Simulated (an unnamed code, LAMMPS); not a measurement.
## Liquid dimethylformamide at 298 K (192 atoms): a reference run and its variants

Density of this cell: 0.945 g/cm³. The cell holds 192 atoms: 48 C, 16 N, 16 O and 112 H. Its edges and angles: a = 12.716 Å, b = 12.716 Å, c = 12.716 Å, α = 90.0°, β = 90.0°, γ = 90.0°. 16 dimethylformamide placed at random, at 0.945 g/cm³; overlaps pushed apart, then 10 ps at 398 K with MMFF94 bonds, angles, torsions, charges and radii (Halgren, J. Comput. Chem. 17, 490 (1996)) in harmonic and 12-6 forms. Snapshot after 20 ps at 298 K and fixed volume. The starting density is a measured one.

Geometry: as in the input.

Reference run: Kohn-Sham DFT, PBE+D3(BJ), PAW (set soft_2), plane waves (unnamed code), cutoff 420 eV, Γ point, fixed occupations.

```
r.m.s. force component                           : 0.9355 eV/Å
pressure                                         : 2.035 GPa
gap (highest filled to lowest empty level) : 4.18 eV
SCF cycles                                       : 11
time                                             : 14 s on 4 threads of AMD EPYC 9R45, shared host
```

Variants, in no order:
A. cutoff 200 eV
B. dispersion D3(BJ)+ATM
C. charge +1 (smearing 0.025 eV, spin polarised)
D. cutoff 350 eV
E. support functions low

**Question.** Rank the variants by how far their forces lie from the reference's, least first.

B, E, D, C, A.

| variant | Δ force, r.m.s. (meV/Å) | share of r.m.s. force (%) |
| --- | --- | --- |
| B. dispersion D3(BJ)+ATM | 0.372 | 0.0398 |
| E. support functions low | 6.11 | 0.653 |
| D. cutoff 350 eV | 22.7 | 2.42 |
| C. charge +1 (smearing 0.025 eV, spin polarised) | 35.3 | 3.78 |
| A. cutoff 200 eV | 684 | 73.1 |

[Logs are printed without paths, hosts, clocks, repeated set-up lines and the standing remarks that a program may print on its own settings, such as how far it seeks lower states.]

[Hosts, paths, dates, database ids (printed as entryN), source tags and the programs' standing remarks are cut or masked in the printed files.]

[The MMFF94 radii named for the starting cell were scaled by 0.96; in molecules described by MMFF94, hydrogen bound to N, O or S took a small fixed 12-6 site in their place.]
